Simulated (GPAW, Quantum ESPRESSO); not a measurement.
Consider Na2S (Fm-3m).

```xyz
3
Lattice="0.0000 3.2735 3.2735 3.2735 0.0000 3.2735 3.2735 3.2735 0.0000" Properties=species:S:1:pos:R:3 pbc="T T T"
S     0.0000    0.0000    0.0000
Na    4.9102    4.9102    4.9102
Na    1.6367    1.6367    1.6367
```

Absorber: atom 1, with 8 Na at 2.83 Å (cubic, site symmetry m-3m). Method: Quantum ESPRESSO XSpectra, PBE, full core hole (charged cell), 12-atom cell with 6.5 Å between holes, 4×4×4 k points, dipole transitions, Lorentzian half width 0.3 eV up to 4 eV, rising linearly to 2.5 eV at 25 eV (counted from xe0, 1.1 eV below the zero used here).

The database entry behind the starting cell differs from later determinations by our own check (about 0.15 % long), so it need not match the best structure at ambient conditions.

Q: Predict the near-edge structure at the S K edge.

Main maxima up to 24 eV above the zero (height): 4.6 eV (1.80), 10.4 eV (1.38) and 14.7 eV (1.13). A K edge sees empty p states on the absorber. The total-energy difference plus the lowest empty eigenvalue puts the zero at 2482.83 eV. One term is added: -16.94 eV, since the hole is spin-paired here and a spin-polarised one costs that much less in the free atom (computed apart). The photon energy is then 2465.89 eV. The functional and the charged cell's background leave an error of a few eV in such absolute values.

The S K spectrum (energy from the lowest empty level; intensity scaled to a mean of 1 over the first 20 eV; the points at xe0, where the cut of filled states can leave a spike, are interpolated):

```csv
E (eV),intensity
-2.0,0.03
-1.4,0.04
-0.8,0.05
-0.2,0.07
0.4,0.13
1.0,0.27
1.6,0.54
2.2,0.87
2.8,0.86
3.4,1.17
4.0,1.63
4.6,1.79
5.2,1.46
5.8,0.95
6.4,0.72
7.0,0.71
7.6,0.73
8.2,0.82
8.8,0.95
9.4,1.15
10.0,1.35
10.6,1.37
11.2,1.28
11.8,1.17
12.4,1.10
13.0,1.07
13.6,1.08
14.2,1.11
14.8,1.13
15.4,1.08
16.0,1.03
16.6,1.00
17.2,0.98
17.8,0.96
18.4,0.95
19.0,0.94
19.6,0.92
20.2,0.89
20.8,0.85
21.4,0.81
22.0,0.78
22.6,0.75
23.2,0.73
23.8,0.71
24.4,0.71
25.0,0.71
25.6,0.73
26.2,0.76
26.8,0.80
27.4,0.85
28.0,0.90
28.6,0.94
29.2,0.97
29.8,1.00
30.4,1.02
31.0,1.03
31.6,1.02
```

The structure is a published determination, not relaxed.

Run times and hardware (PBE, Na2S, cutoff 62 Ry), on shared hosts:

| program | run | atoms | k-mesh | core hole | hardware | wall time |
| --- | --- | --- | --- | --- | --- | --- |
| Quantum ESPRESSO's pw.x | SCF | 3 | 7×7×7 | – | 4 MPI ranks of Arm Neoverse V2 | 5.8 s |
| Quantum ESPRESSO's pw.x | SCF | 12 | 3×3×3 | FCH | 4 MPI ranks of Arm Neoverse V2 | 14 s |
| Quantum ESPRESSO's xspectra.x | a stored spectrum broadened anew | 12 | 4×4×4 | FCH | 1 thread of Arm Neoverse V2 | 1.6 s |

Each time is that of one step. Some steps read the files of earlier runs, which need not all be listed here.

[Banner, clock and machine lines of the logs are left out without a mark of their own.]

[Logs are printed without paths, hosts, clocks, repeated set-up lines and the standing remarks that a program may print on its own settings, such as how far it seeks lower states.]

[Hosts, paths, dates, database ids (printed as entryN), source tags and the programs' standing remarks are cut or masked in the printed files.]

[Lists of maxima count a maximum above −3 eV only where it reaches 4 % of the highest in the window and stands out from its surroundings by 2 % of it (1.5 % where it reaches 55 %); shoulders and weaker maxima are passed over, and of the rest the first, up to two pre-edge ones and the few strongest are named.]

[This study's Quantum ESPRESSO runs used version 7.5.]
